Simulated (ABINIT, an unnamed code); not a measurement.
# Quasiparticle gap of WO3 (Pm-3m) in ABINIT, part 3 of 3

How does a plane-wave GW calculation on WO3 (Pm-3m) run from the first input to the gap?

ABINIT 10.8.3; LDA and many-body steps on it, plane waves. Known limits of the many-body steps: not at the basis limit; no spin-orbit coupling; coarse k mesh.

So far. Step 4 (Empty states on the mesh, 4×4×4 mesh, 113 bands): On this mesh the gap is 0.538 eV. Step 5 (Screening, 4×4×4 mesh, 105 bands, screening to 176.9 eV): Local fields lower ε∞ by 4 %. On a Γ-centred mesh this coarse the value itself is usually too large, while a short band sum pulls it down.

## (6) Self-energy, 4×4×4 mesh, 105 bands, screening to 176.9 eV

The self-energy is evaluated for the states that the input lists, and the levels follow from it, in one-shot runs by the linearised quasiparticle equation.

This step: G0W0 on LDA, plane waves, norm-conserving pseudopotentials.

run.abi reads:

```
acell 3*1.0 Angstrom
rprim 
  3.806204750000 0.000000000000 0.000000000000
  0.000000000000 3.806204750000 0.000000000000
  0.000000000000 0.000000000000 3.806204750000
ntypat 2
znucl 74 8
natom 4
typat 1 2 2 2
xred 
  0.000000000000 0.000000000000 0.000000000000
  0.000000000000 0.000000000000 0.500000000000
  0.000000000000 0.500000000000 0.000000000000
  0.500000000000 0.000000000000 0.000000000000
pp_dirpath "pseudos"
pseudos "W.upf, O.upf"
ecut 36
ngkpt 4 4 4
nshiftk 1
shiftk 0 0 0
kptopt 1
chksymbreak 0
istwfk *1
occopt 1
irdwfk 1
optdriver 4
nband 105
gwcalctyp 0
ecutsigx 36
symsigma 1
nkptgw 2
kptgw 
  0.5000000000 0.5000000000 0.5000000000
  0.0000000000 0.0000000000 0.0000000000
bdgw 
  14 19
  14 19
ecuteps 6.5
irdscr 1
ppmodel 1
indata_prefix "in"
outdata_prefix "out"
tmpdata_prefix "tmp"
```

On the command line:

```sh
OMP_NUM_THREADS=1 mpirun -n 4 abinit run.abi > log
```

Numbers of over 12 decimals in the logs are rounded to 6 here.

The program printed:

```text
.Version 10.8.3 of ABINIT. v10.8.2 released Aug 2026.

 Symmetries : space group Pm -3 m (#221); Bravais cP (primitive cubic)
[... echo of the input left out ...]
== DATASET  1 ==================================================================
-   mpi_nproc: 4, omp_nthreads: 1 (-1 if OMP is not activated)

--- !DatasetInfo
iteration_state: {dtset: 1, }
dimensions: {natom: 4, nkpt: 10, mband: 105, nsppol: 1, nspinor: 1, nspden: 1, mpw: 3887, }
cutoff_energies: {ecut:  36.0, pawecutdg:  -1.0, }
electrons: {nelect:   3.20000000E+01, charge:   0.00000000E+00, occopt:   1.00000000E+00, tsmear:   1.00000000E-02, }

 SIGMA: Calculation of the GW corrections

 Based on a program developped by R.W. Godby, V. Olevano, G. Onida, and L. Reining.
 Incorporated in ABINIT by V. Olevano, G.-M. Rignanese, and M. Torrent.
.Using double precision arithmetic ; gwpc =  8

[... cell and pseudopotentials left out ...]
--------------------------------------------------------------------------------

 ==== K-mesh for the wavefunctions ====
 Number of points in the irreducible wedge :    10
[... list of points left out ...]
 Together with 48 symmetry operations and time-reversal symmetry
 yields    64 points in the full Brillouin Zone.

 ==== Q-mesh for screening function ====
 Number of points in the irreducible wedge :    10
[... list of points left out ...]
 Together with 48 symmetry operations and time-reversal symmetry
 yields    64 points in the full Brillouin Zone.

 vcoul_init : cutoff-mode = AUXILIARY_FUNCTION
 q-points for optical limit:   1
     1)      0.000010    0.000020    0.000030
 setmesh: FFT mesh size selected  =    40x   40x   40
          total number of points  =        64000

 Number of electrons calculated from density =   32.0000; Expected =   32.0000
 average of density, n =  0.085996
 r_s =    1.4054
 omega_plasma =   28.2875 [eV]

 === KS Band Gaps ===
  >>>> For spin  1
   Minimum direct gap =   1.6020 [eV], located at k-point      :   0.0000  0.0000  0.0000
   Fundamental gap    =   0.5376 [eV], Top of valence bands at :   0.5000  0.5000  0.5000
                                       Bottom of conduction at :   0.0000  0.0000  0.0000
 SIGMA fundamental parameters:
 PLASMON POLE MODEL  1
 number of plane-waves for SigmaX                 3887
 number of plane-waves for SigmaC and W            305
 number of plane-waves for wavefunctions          3887
 number of bands                                   105
 number of independent spin polarizations            1
 number of spinorial components                      1
 number of k-points in IBZ                          10
 number of q-points in IBZ                          10
 number of symmetry operations                      48
 number of k-points in BZ                           64
 number of q-points in BZ                           64
 number of frequencies for dSigma/dE                 9
 frequency step for dSigma/dE [eV]                0.25
 number of omega for Sigma on real axis              0
 max omega for Sigma on real axis  [eV]           0.00
 zcut for avoiding poles [eV]                     0.10

 EPSILON^-1 parameters (SCR file):
 dimension of the eps^-1 matrix on file            305
 dimension of the eps^-1 matrix used               305
 number of plane-waves for wavefunctions          3887
 number of bands                                   105
 number of q-points in IBZ                          10
 number of frequencies                               2
 number of real frequencies                          1
 number of imag frequencies                          1

 matrix elements of self-energy operator (all in [eV])

 Perturbative Calculation

--- !SelfEnergy_ee
iteration_state: {dtset: 1, }
kpoint     : [   0.500,    0.500,    0.500, ]
spin       : 1
KS_gap     :    5.462
QP_gap     :    6.597
Delta_QP_KS:    1.135
data: !SigmaeeData |
     Band     E0 <VxcDFT>   SigX SigC(E0)      Z dSigC/dE  Sig(E)    E-E0       E
       14   3.469 -20.303 -25.341   5.220   0.742  -0.347 -20.168   0.135   3.604
       15   3.469 -20.303 -25.341   5.220   0.742  -0.347 -20.168   0.135   3.604
       16   3.469 -20.303 -25.341   5.220   0.742  -0.347 -20.168   0.135   3.604
       17   8.931 -19.316 -12.406  -5.213   0.749  -0.335 -18.046   1.270  10.201
       18   8.931 -19.316 -12.406  -5.213   0.749  -0.335 -18.046   1.270  10.201
       19   8.931 -19.316 -12.406  -5.213   0.749  -0.335 -18.046   1.270  10.201

--- !SelfEnergy_ee
iteration_state: {dtset: 1, }
kpoint     : [   0.000,    0.000,    0.000, ]
spin       : 1
KS_gap     :    1.602
QP_gap     :    2.589
Delta_QP_KS:    0.987
data: !SigmaeeData |
     Band     E0 <VxcDFT>   SigX SigC(E0)      Z dSigC/dE  Sig(E)    E-E0       E
       14   2.405 -20.293 -25.248   5.009   0.752  -0.329 -20.253   0.041   2.445
       15   2.405 -20.293 -25.248   5.009   0.752  -0.329 -20.253   0.041   2.445
       16   2.405 -20.293 -25.248   5.009   0.752  -0.329 -20.253   0.041   2.445
       17   4.007 -16.564 -11.423  -3.860   0.803  -0.245 -15.536   1.028   5.035
       18   4.007 -16.564 -11.423  -3.860   0.803  -0.245 -15.536   1.028   5.035
       19   4.007 -16.564 -11.423  -3.860   0.803  -0.245 -15.536   1.028   5.035

== END DATASET(S) ==============================================================
================================================================================

 -outvars: echo values of variables after computation  --------
           etotal      0.0000000000E+00
            nband         105
             nkpt          10
          spgroup         221
 [... the other variables as echoed above ...]

 Calculation completed.
```

This step gave:

- G0W0 gap on the points computed: 1.431 eV
- starting gap on the mesh: 0.5376 eV
- k of the valence top: 0.5, 0.5, 0.5
- k of the conduction bottom: 0, 0, 0
- Z at the valence top: 0.742
- Z at the conduction bottom: 0.803
- least direct G0W0 gap on the computed points: 2.590 eV

The gap on the mesh goes from 0.54 eV to 1.43 eV, a correction of +0.89 eV.

Limits: finite bands, cutoff and mesh; no spin-orbit coupling; coarse k mesh. v1 is the top filled band, c1 the lowest empty one. The levels before and after the correction (eV, zero at the valence-band top of each column):

```tsv
	conduction bottom	valence top
Kohn-Sham	0.54	0.00
G0W0	1.43	0.00
```

```tsv
	level	energy (eV)
Kohn-Sham	(0.5 0.5 0.5) v3-v1	0.000
Kohn-Sham	(0.5 0.5 0.5) c1-c3	5.462
Kohn-Sham	Γ v3-v1	-1.064
Kohn-Sham	Γ c1-c3	0.538
G0W0	(0.5 0.5 0.5) v3-v1	0.000
G0W0	(0.5 0.5 0.5) c1-c3	6.597
G0W0	Γ v3-v1	-1.159
G0W0	Γ c1-c3	1.431
```

## (8) What came out

```
LDA gap              : 0.54 eV, indirect
G0W0 gap on the mesh : 1.43 eV
GW settings          : 4×4×4 mesh, 105 bands, screening to 176.9 eV, Godby-Needs plasmon pole
known limits         : not at the basis limit; no spin-orbit coupling; coarse k mesh
```

G0W0 moves the gap on the mesh from 0.54 eV to 1.43 eV (+0.89 eV), with Z of 0.74 and 0.80 at the edges. Local fields lower the RPA ε∞ on this mesh from 17.27 to 16.53; a Γ-centred mesh this coarse tends to raise both, most where the direct gap is narrow, while a short band sum lowers them. Only 2 of the mesh's irreducible points were corrected, so a valley elsewhere could overtake. The dearest step here is «empty states on the mesh». Bands and cutoff are finite, so the gap is not at the basis limit. The miss can reach some tenths of an eV and take either sign; the mesh is an error of its own. In the G0W0 run levels were corrected at 2 k points alone, so a gap called «on the mesh» is the least over those, and an edge elsewhere would be missed. The 4×4×4 mesh is coarse for this cell, which bears on the long-range parts of exchange and screening. The many-body steps are scalar-relativistic: spin-orbit coupling is not in them.

[Paths, hosts, dates, memory and timing lines, banners, echoed tables and standing remarks are left out of the program output.]

[Logs are printed without paths, hosts, clocks, repeated set-up lines and the standing remarks that a program may print on its own settings, such as how far it seeks lower states.]

[Runs of the session that timed out or met a known fault of the program may be left out.]

[Hosts, paths, dates, database ids (printed as entryN), source tags and the programs' standing remarks are cut or masked in the printed files.]

[G0W0 gaps are taken among the corrected bands and points alone; a level outside them can change the order at an edge.]

[Where the unnamed code stands beside ABINIT at settings called matched, ABINIT's density can come from a denser mesh and the files from another edition; pairs whose starting gaps differed by over 0.03 eV were left out, so agreement reads better than it is.]
